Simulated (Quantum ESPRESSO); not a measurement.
# TiTe2 (P-3m1): phonons by level of theory, part 4 of 4

Aim: how far do the phonons of TiTe2 (P-3m1) hang on the functional and the potentials?

Quantum ESPRESSO 7.5; DFT LDA, scalar-relativistic, plane waves, GBRV ultrasoft pseudopotentials.

So far, frequency from the forces (cm⁻¹): step 11 (a frozen mode, PBE, GBRV ultrasoft) 264; step 12 (mode 4) 95.9.

## 13. Relaxation, PBEsol, GBRV ultrasoft

The potential files change with the level, under the same file names as before.

This step: DFT PBEsol, scalar-relativistic, plane waves, GBRV ultrasoft pseudopotentials (Quantum ESPRESSO 7.5).

Input file relax.in:

```
 &control
    calculation='vc-relax',
    prefix='x',
    outdir='./tmp',
    pseudo_dir='./pseudo',
    tprnfor=.true.,
    tstress=.true.,
    forc_conv_thr=2.0d-05,
    etot_conv_thr=1.0d-07,
    nstep=40,
 /
 &system
    ibrav=0,
    nat=3,
    ntyp=2,
    ecutwfc=48,
    ecutrho=288.0,
    occupations='smearing',
    smearing='mv',
    degauss=0.02,
 /
 &electrons
    conv_thr=1.0d-11,
    mixing_beta=0.7,
    electron_maxstep=100,
 /
 &ions
 /
 &cell
    press_conv_thr=0.2,
 /
ATOMIC_SPECIES
 Ti     47.8670  Ti.upf
 Te    127.6000  Te.upf
CELL_PARAMETERS angstrom
     3.680577596    0.000000000    0.000000000
    -1.840288798    3.187473698    0.000000000
     0.000000000    0.000000000    6.307794552
ATOMIC_POSITIONS crystal
 Ti     0.000000000   0.000000000   0.000000000
 Te     0.666666667   0.333333333   0.269553894
 Te     0.333333333   0.666666667   0.730446106
K_POINTS automatic
 9 9 4 0 0 0
```

The run is started by

```sh
OMP_NUM_THREADS=1 mpirun -n 4 pw.x -nk 4 -in relax.in > relax.out
```

Log:

```text
[banners, grids, parts of the stress and lines that vanish by symmetry left out]
[banner, memory and clock lines left out]
Program PWSCF v.7.5

[...]
kinetic-energy cutoff     =      48.0000  Ry
     charge density cutoff     =     288.0000  Ry
     scf convergence threshold =      1.0E-11
[...]
energy convergence thresh.=      1.0E-07
     force convergence thresh. =      2.0E-05
     press convergence thresh. =      2.0E-01
     Exchange-correlation= SLA  PW   PSX  PSC
                           (   1   4  10   8   0   0   0)
[...]
12 Sym. Ops., with inversion, found
[...]
number of k points=    43  Marzari-Vanderbilt smearing, width (Ry)=  0.0200
[...]
End of self-consistent calculation
[...]
the Fermi energy is     8.9436 ev
!    total energy              =    -172.17345988 Ry
[...]
scf convergence threshold =      1.4E-13
[...]
press convergence thresh. =      2.0E-01
     Exchange-correlation= SLA  PW   PSX  PSC
                           (   1   4  10   8   0   0   0)
[...]
12 Sym. Ops., with inversion, found
[...]
number of k points=    43  Marzari-Vanderbilt smearing, width (Ry)=  0.0200
[...]
End of self-consistent calculation
[...]
the Fermi energy is     8.5274 ev
!    total energy              =    -172.17435107 Ry
[...]
convergence has been achieved in  18 iterations
[...]
atom    1 type  1   force =    -0.00000000   -0.00000000   -0.00000000
     atom    2 type  2   force =    -0.00000000    0.00000000   -0.00000157
     atom    3 type  2   force =     0.00000000   -0.00000000    0.00000157
     Total force =     0.000002     Total SCF correction =     0.000000
[...]
total   stress  (Ry/bohr**3)                   (kbar)     P=       -0.00
[...]
XML data file, charge density, pseudopotentials, collected wavefunctions
```

Elapsed: 2.3 min, on 4 MPI ranks of Arm Neoverse V1, shared host.

Relaxation path:

```csv
step,energy less that of the first step (eV),largest force (eV/Å),pressure (GPa),volume (Å³)
1,0.0000,0.1877,1.96,74.00
2,-0.0079,0.0546,1.02,74.74
3,-0.0107,0.0625,0.14,75.53
4,-0.0110,0.0644,0.06,75.66
5,-0.0112,0.0593,0.03,75.75
6,-0.0114,0.0485,0.00,75.86
7,-0.0117,0.0308,-0.01,76.01
8,-0.0119,0.0037,-0.02,76.21
9,-0.0119,0.0022,-0.02,76.25
10,-0.0120,0.0066,-0.01,76.27
11,-0.0120,0.0077,0.00,76.29
12,-0.0120,0.0039,0.01,76.28
13,-0.0120,0.0008,0.00,76.26
14,-0.0120,0.0000,0.00,76.26
15,-0.0121,0.0000,0.00,76.26
```

```csv
"conventional cell, symmetrised",before,after,change
a (Å),3.681,3.709,+0.8 %
b (Å),3.681,3.709,+0.8 %
c (Å),6.308,6.399,+1.5 %
volume (Å³/atom),24.67,25.42,+3.0 %
```

The relaxed structure:

```xyz
3
Lattice="3.7094 0.0000 0.0000 -1.8547 3.2125 0.0000 0.0000 0.0000 6.3994" Properties=species:S:1:pos:R:3 pbc="T T T"
Ti    0.0000    0.0000    0.0000
Te    1.8547    1.0708    1.7150
Te    0.0000    2.1416    4.6844
```

Numbers from this step:

```
volume per atom : 25.42 Å³
pressure        : -3.33e-4 GPa
```

The volume changes by +3.0 % from the cell with which this run began.

## 14. Self-consistent run for the response, PBEsol, GBRV ultrasoft

Input file scf.in:

```
 &control
    calculation='scf',
    prefix='x',
    outdir='./tmp',
    pseudo_dir='./pseudo',
    tprnfor=.true.,
    tstress=.true.,
 /
 &system
    ibrav=0,
    nat=3,
    ntyp=2,
    ecutwfc=40.0,
    ecutrho=240.0,
    occupations='smearing',
    smearing='mv',
    degauss=0.02,
 /
 &electrons
    conv_thr=1.0d-12,
    mixing_beta=0.7,
    electron_maxstep=100,
 /
ATOMIC_SPECIES
 Ti     47.8670  Ti.upf
 Te    127.6000  Te.upf
CELL_PARAMETERS angstrom
     3.709433224    0.000000000    0.000000000
    -1.854716612    3.212463405    0.000000000
     0.000000000    0.000000000    6.399440851
ATOMIC_POSITIONS crystal
 Ti     0.000000000   0.000000000   0.000000000
 Te     0.666666667   0.333333333   0.267998747
 Te     0.333333333   0.666666667   0.732001253
K_POINTS automatic
 9 9 4 0 0 0
```

The run is started by

```sh
OMP_NUM_THREADS=1 mpirun -n 4 pw.x -nk 4 -in scf.in > scf.out
```

Log:

```text
[banners, grids, parts of the stress and lines that vanish by symmetry left out]
[banner, memory and clock lines left out]
Program PWSCF v.7.5

[...]
kinetic-energy cutoff     =      40.0000  Ry
     charge density cutoff     =     240.0000  Ry
     scf convergence threshold =      1.0E-12
[...]
Exchange-correlation= SLA  PW   PSX  PSC
                           (   1   4  10   8   0   0   0)
[...]
12 Sym. Ops., with inversion, found
[...]
number of k points=    43  Marzari-Vanderbilt smearing, width (Ry)=  0.0200
[...]
End of self-consistent calculation
[...]
the Fermi energy is     8.5276 ev
!    total energy              =    -172.17428901 Ry
[...]
convergence has been achieved in  17 iterations
[...]
atom    1 type  1   force =     0.00000000    0.00000000    0.00000000
     atom    2 type  2   force =    -0.00000000   -0.00000000    0.00001030
     atom    3 type  2   force =    -0.00000000   -0.00000000   -0.00001030
     Total force =     0.000015     Total SCF correction =     0.000001
[...]
total   stress  (Ry/bohr**3)                   (kbar)     P=        0.01
[...]
XML data file, charge density, pseudopotentials, collected wavefunctions
```

Wall time 16 s (4 MPI ranks); 63 s of CPU time.

Numbers from this step:

```yaml
pressure: 0.001667 GPa
```

## 15. Zone-centre response, PBEsol, GBRV ultrasoft

It starts from a fresh copy of the ground state of step 14.

Input file ph.in:

```
phonons
 &inputph
    prefix='x',
    outdir='./tmp',
    fildyn='g.dyn',
    tr2_ph=1.0d-18,
    alpha_mix(1)=0.4,
    nmix_ph=8,
 /
0.000000000000 0.000000000000 0.000000000000
```

The run is started by

```sh
OMP_NUM_THREADS=1 mpirun -n 4 ph.x -nk 4 -in ph.in > ph.out
```

Log:

```text
[banners, grids, parts of the stress and lines that vanish by symmetry left out]
[banner, memory and clock lines left out]
Program PHONON v.7.5

[...]
Exchange-correlation= PBESOL
                           (   1   4  10   8   0   0   0)
[...]
kinetic-energy cut-off    =      40.0000  Ry
     charge density cut-off    =     240.0000  Ry
     convergence threshold     =      1.0E-18
[...]
Exchange-correlation= PBESOL
                           (   1   4  10   8   0   0   0)
[...]
q = (   0.0000000   0.0000000   0.0000000 )
     13 Sym.Ops. (with q -> -q+G )
     G cutoff =  298.7200  (  32327 G-vectors)     FFT grid: ( 36, 36, 60)
     G cutoff =  199.1467  (  17659 G-vectors)  smooth grid: ( 30, 30, 50)
     number of k points=    43  Marzari-Vanderbilt smearing, width (Ry)=  0.0200
[...]
Mode symmetry, D_3d (-3m)  point group:
[...]
Representation #   1 mode #   1
[...]
End of self-consistent calculation
[...]
Convergence has been achieved
     Representation #   6 modes #   8   9
[...]
End of self-consistent calculation
     Convergence has been achieved
[...]
q = (    0.000000000   0.000000000   0.000000000 )
[...]
freq (    1) =      -0.279048 [THz] =      -9.308029 [cm-1]
     freq (    2) =      -0.272716 [THz] =      -9.096833 [cm-1]
     freq (    3) =      -0.272716 [THz] =      -9.096833 [cm-1]
     freq (    4) =       3.058119 [THz] =     102.007884 [cm-1]
     freq (    5) =       3.058119 [THz] =     102.007884 [cm-1]
     freq (    6) =       4.403440 [THz] =     146.882944 [cm-1]
     freq (    7) =       5.609229 [THz] =     187.103735 [cm-1]
     freq (    8) =       5.609229 [THz] =     187.103735 [cm-1]
     freq (    9) =       8.532354 [THz] =     284.608696 [cm-1]
[...]
Mode symmetry, D_3d (-3m)  point group:
     freq (   1-   1) =         -9.3  [cm-1]   --> A_2u L_2'       I
     freq (   2-   3) =         -9.1  [cm-1]   --> E_u  L_3'       I
     freq (   4-   5) =        102.0  [cm-1]   --> E_g  L_3        R
     freq (   6-   6) =        146.9  [cm-1]   --> A_1g L_1        R
     freq (   7-   8) =        187.1  [cm-1]   --> E_u  L_3'       I
     freq (   9-   9) =        284.6  [cm-1]   --> A_2u L_2'       I
```

Elapsed: 4.5 min, on 4 MPI ranks; 18 min of CPU time.

Read from the output:

```
largest acoustic frequency at the zone centre before the sum rule : -9.31 cm⁻¹
highest optical zone-centre mode (no LO-TO term)                  : 284.6 cm⁻¹
lowest optical zone-centre mode                                   : 102.0 cm⁻¹
```

The acoustic modes at Γ come out as far as 9.3 cm⁻¹ from zero, where they should vanish, a small numerical error.

## 16. Zone-centre analysis, PBEsol, GBRV ultrasoft

Input file dynmat.in:

```
 &input
    fildyn='g.dyn',
    asr='crystal',
    fileig='dynmat.eig',
 /
```

The run is started by

```sh
dynmat.x -in dynmat.in > dynmat.out
```

Log:

```text
[banners, grids, parts of the stress and lines that vanish by symmetry left out]
[banner, memory and clock lines left out]
Program DYNMAT v.7.5

     Reading Dynamical Matrix from file g.dyn
     ...Force constants read
     ...epsilon and Z* not read (not found on file)
     Acoustic Sum Rule: || Z*(ASR) - Z*(orig)|| =    0.000000E+00
     Acoustic Sum Rule: ||dyn(ASR) - dyn(orig)||=    2.451379E-03
     A direction for q was not specified:TO-LO splitting will be absent

     Polarizability (A^3 units)
     multiply by 1.000000 for Clausius-Mossotti correction
         0.000000    0.000000    0.000000
         0.000000    0.000000    0.000000
         0.000000    0.000000    0.000000

     IR activities are in (D/A)^2/amu units

# mode   [cm-1]    [THz]      IR
    1     -0.00   -0.0000    0.0000
    2     -0.00   -0.0000    0.0000
[...]
8    187.53    5.6221    0.0000
    9    284.91    8.5413    0.0000

[end of the log left out, with the tail of the file of modes that dynmat.x writes under the same name]
```

The job ended after 0.46 s (1 thread).

Read from the output:

| Property | Result |
| --- | --- |
| highest optical zone-centre mode (no LO-TO term) | 284.9 cm⁻¹ |

Unit eigenvectors of the mass-weighted matrix after the sum rule; no LO-TO term. The modes at Γ (shares of kinetic energy by element, %):

```csv
mode,frequency (cm⁻¹),symmetry,Ti %,Te %
1,0.0,acoustic,16,84
2,0.0,acoustic,16,84
3,0.0,acoustic,16,84
4,102.0,Eg,0,100
5,102.0,Eg,0,100
6,146.9,A1g,0,100
7,187.5,Eu,84,16
8,187.5,Eu,84,16
9,284.9,A2u,84,16
```

With PBEsol and GBRV ultrasoft the highest optical mode lies at 285 cm⁻¹, -2.0 % from the first level, in a cell 3.0 % larger.

## 17. Check by a frozen phonon, PBEsol, GBRV ultrasoft

The atoms are moved along one mode, by 0.015 Å at most in any Cartesian component, and the restoring forces give its frequency without the response code: a check of the response kernel of this functional.

Input file frozen.in:

```
 &control
    calculation='scf',
    prefix='x',
    outdir='./tmp',
    pseudo_dir='./pseudo',
    tprnfor=.true.,
 /
 &system
    ibrav=0,
    nat=3,
    ntyp=2,
    ecutwfc=40.0,
    ecutrho=240.0,
    occupations='smearing',
    smearing='mv',
    degauss=0.02,
 /
 &electrons
    conv_thr=1.0d-11,
    mixing_beta=0.7,
    electron_maxstep=100,
 /
ATOMIC_SPECIES
 Ti     47.8670  Ti.upf
 Te    127.6000  Te.upf
CELL_PARAMETERS angstrom
     3.709433224    0.000000000    0.000000000
    -1.854716612    3.212463405    0.000000000
     0.000000000    0.000000000    6.399440851
ATOMIC_POSITIONS crystal
 Ti     0.000000000   0.000000000   0.002343955
 Te     0.666666667   0.333333333   0.267559109
 Te     0.333333333   0.666666667   0.731561616
K_POINTS automatic
 9 9 4 0 0 0
```

The run is started by

```sh
OMP_NUM_THREADS=1 mpirun -n 4 pw.x -nk 4 -in frozen.in > frozen.out
```

Log:

```text
[banners, grids, parts of the stress and lines that vanish by symmetry left out]
[banner, memory and clock lines left out]
Program PWSCF v.7.5

[...]
kinetic-energy cutoff     =      40.0000  Ry
     charge density cutoff     =     240.0000  Ry
     scf convergence threshold =      1.0E-11
[...]
Exchange-correlation= SLA  PW   PSX  PSC
                           (   1   4  10   8   0   0   0)
[...]
6 Sym. Ops. (no inversion) found
[...]
number of k points=    43  Marzari-Vanderbilt smearing, width (Ry)=  0.0200
[...]
End of self-consistent calculation
[...]
the Fermi energy is     8.5279 ev
!    total energy              =    -172.17414824 Ry
[...]
convergence has been achieved in  17 iterations
[...]
atom    1 type  1   force =     0.00000000    0.00000000   -0.00836300
     atom    2 type  2   force =     0.00000000    0.00000000    0.00423462
     atom    3 type  2   force =     0.00000000    0.00000000    0.00412838
     Total force =     0.010243     Total SCF correction =     0.000005

     XML data file, charge density, pseudopotentials, collected wavefunctions
```

Run time: 13 s. Hardware: 4 MPI ranks.

Read from the output:

```
frequency from the forces      : 285.4 cm⁻¹
frequency from linear response : 284.9 cm⁻¹
```

The forces give 285.4 cm⁻¹ against 284.9 cm⁻¹ from linear response after the sum rule.

## 18. Check by a frozen phonon, PBEsol, GBRV ultrasoft

The atoms are moved along one mode, by 0.015 Å at most in any Cartesian component, and the restoring forces give its frequency without the response code: a check of the response kernel of this functional.

Edit frozen.in of step 17 so:

```diff
@@ -30,5 +30,5 @@
 ATOMIC_POSITIONS crystal
- Ti     0.000000000   0.000000000   0.002343955
- Te     0.666666667   0.333333333   0.267559109
- Te     0.333333333   0.666666667   0.731561616
+ Ti     0.000000000   0.000000000   0.000000000
+ Te     0.671916401   0.338002647   0.267998747
+ Te     0.328083599   0.661997353   0.732001253
 K_POINTS automatic
```

Log:

```text
[banners, grids, parts of the stress and lines that vanish by symmetry left out]
[banner, memory and clock lines left out]
Program PWSCF v.7.5

[...]
kinetic-energy cutoff     =      40.0000  Ry
     charge density cutoff     =     240.0000  Ry
     scf convergence threshold =      1.0E-11
[...]
Exchange-correlation= SLA  PW   PSX  PSC
                           (   1   4  10   8   0   0   0)
[...]
2 Sym. Ops., with inversion, found
[...]
number of k points=   163  Marzari-Vanderbilt smearing, width (Ry)=  0.0200
[...]
End of self-consistent calculation
[...]
the Fermi energy is     8.5279 ev
!    total energy              =    -172.17416660 Ry
[...]
convergence has been achieved in  17 iterations
[...]
atom    1 type  1   force =     0.00000000    0.00000000    0.00000000
     atom    2 type  2   force =    -0.00201258   -0.00286222    0.00008743
     atom    3 type  2   force =     0.00201258    0.00286222   -0.00008743
     Total force =     0.004950     Total SCF correction =     0.000003

     XML data file, charge density, pseudopotentials, collected wavefunctions
```

Wall time 43 s (4 MPI ranks).

Numbers from this step:

| Property | Result |
| --- | --- |
| frequency from the forces | 101.8 cm⁻¹ |
| frequency from linear response | 102 cm⁻¹ |

The forces give 101.8 cm⁻¹ against 102.0 cm⁻¹ from linear response after the sum rule.

## 19. The ladder

Crystal sum rule. Levels:

```csv
functional,potentials,ecutwfc (Ry),k mesh,volume (Å³/atom),pressure (GPa),gap (eV),optical mode 1 (cm⁻¹),optical mode 2 (cm⁻¹),optical mode 3 (cm⁻¹),optical mode 4 (cm⁻¹),optical mode 5 (cm⁻¹),optical mode 6 (cm⁻¹),mean ε∞,CPU time (s)
LDA,GBRV ultrasoft,40,9x9x4,24.67,0,0,104.9,104.9,151.3,195,195,290.7,–,980.5
PBE,GBRV ultrasoft,40,9x9x4,27.88,0,0,96.04,96.04,137.5,165.7,165.7,263.8,–,1291
PBEsol,GBRV ultrasoft,40,9x9x4,25.42,0,0,102,102,146.9,187.5,187.5,284.9,–,1142
```

## 20. What came out

```json
{"space group after relaxation": "P-3m1", "volume per atom": "24.7 Å³", "highest optical zone-centre mode (no LO-TO term)": "290.7 cm⁻¹", "lowest optical zone-centre mode": "104.9 cm⁻¹", "imaginary optical modes at the zone centre, first level (no q mesh in this session)": "none", "highest listed optical mode, LDA with GBRV ultrasoft": "290.7 cm⁻¹", "highest listed optical mode, PBE with GBRV ultrasoft": "263.8 cm⁻¹", "highest listed optical mode, PBEsol with GBRV ultrasoft": "284.9 cm⁻¹"}
```

In words: Counted from their means, the levels span 12.4 % in volume and 9.6 % in the highest listed mode. Levels with a larger cell give a softer mode. At the LDA level the optical modes of TiTe2 (P-3m1) at the zone centre run from 105 to 291 cm⁻¹. Of the 6 optical modes, 3 are Raman active alone and 3 are infrared active alone; inversion symmetry keeps the two sets apart. These are harmonic frequencies at zero temperature: anharmonic shifts and linewidths and thermal expansion are left out. Spin-orbit coupling is left out, which can matter for the heavy elements here. In a metal the frequencies hang on the k mesh and the smearing, most of all near Kohn anomalies.

Comparison with the measured values:

| quantity | measured | LDA GBRV ultrasoft, Quantum ESPRESSO | PBE GBRV ultrasoft, Quantum ESPRESSO | PBEsol GBRV ultrasoft, Quantum ESPRESSO |
| --- | --- | --- | --- | --- |
| Raman mode, Eg, earlier experiment … (cm⁻¹) | 102 | 105 (+2.8 %) | 96 (-5.9 %) | 102 (+0.0 %) |
| Raman mode, A1g, earlier experiment … (cm⁻¹) | 145 | 151 (+4.3 %) | 138 (-5.2 %) | 147 (+1.3 %) |

Measured values from arxiv:1709.00815 (2017).

How well it matches: The Raman mode is off by +2.8 % at LDA GBRV ultrasoft, Quantum ESPRESSO: good agreement. Of the levels listed, nearest comes PBEsol GBRV ultrasoft, Quantum ESPRESSO (+0.0 %). The Raman mode is off by +4.3 % at LDA GBRV ultrasoft, Quantum ESPRESSO: fair agreement. Of the levels listed, nearest comes PBEsol GBRV ultrasoft, Quantum ESPRESSO (+1.3 %). The grades are ours: good and fair within 3 and 7 % for the Raman mode. For Raman mode the calculation has a static lattice, without zero-point motion or thermal expansion.

[Host names and launcher messages were left out of these logs when they were recorded.]

[Logs are printed without paths, hosts, clocks, repeated set-up lines and the standing remarks that a program may print on its own settings, such as how far it seeks lower states.]

[Hosts, paths, dates, database ids (printed as entryN), source tags and the programs' standing remarks are cut or masked in the printed files.]
